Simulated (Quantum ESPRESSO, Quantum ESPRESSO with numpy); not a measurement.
### Band extrema and thermoelectric coefficients of CaSe

It takes space group Fm-3m (No. 225, cubic). Conventional cell: a = 5.912 Å, b = 5.912 Å, c = 5.912 Å, α = 90.00°, β = 90.00°, γ = 90.00°. Ca has 6 Se at 2.96 Å nearest. Se has 6 Ca at 2.96 Å nearest. Farther neighbours and most contacts between anions are not listed.

```yaml
method: DFT PBE, scalar-relativistic, plane waves, PseudoDojo norm-conserving pseudopotentials, table sr-pbe-0.4.1-standard
program: Quantum ESPRESSO 7.5 and Quantum ESPRESSO with numpy post-processing
settings_of_one_run: cutoff 86 Ry, 8×8×8 k-mesh, fixed occupations, 21 bands
cost: 4 runs, 2 min in all on 8 MPI ranks of Arm Neoverse N1, shared host (the runs of this entry)
notes: The database entry behind the starting cell differs from later determinations by our own check (0.1 to 0.3 % short, probably kX units). The valence top is 3-fold degenerate, so holes have several branches whose masses depend on direction. Spin–orbit coupling, left out here, would split a branch off, which lowers the hole density of states and the p-type Seebeck coefficient. Semilocal functionals usually give gaps that are too small, and light masses that are too light along with them. Spin–orbit coupling is left out, which can shift and split bands of the heavier elements.
gap: 2.030 eV, indirect
valence_band_maximum: Γ
conduction_band_minimum: X
electron_masses_m: 0.285, 0.285, 1.42
electron_valleys: 3
hole_masses_along_100_from_the_top_branch_down_m: 0.96, 0.96, 0.179
hole_masses_along_111_from_the_top_branch_down_m: 0.737, 0.737, 0.202
seebeck_coefficient_at_300_k_n_type_1e19_cm_minus3_x_y_z: -300, -300, -300 µV/K
seebeck_coefficient_at_300_k_p_type_1e19_cm_minus3_x_y_z: 342, 342, 342 µV/K
```

CaSe has an indirect gap of 2.03 eV at this level, from Γ to X, with conductivity masses of 0.39 mₑ (from the curvature) for electrons and 0.74 mₑ (thermal average) for holes. The conduction valley is strongly anisotropic: its heaviest mass is 5.0 times its lightest.

[Launcher and loader lines and one remark on files are left out of these logs.]

[Logs are printed without paths, hosts, clocks, repeated set-up lines and the standing remarks that a program may print on its own settings, such as how far it seeks lower states.]

[Hosts, paths, dates, database ids (printed as entryN), source tags and the programs' standing remarks are cut or masked in the printed files.]
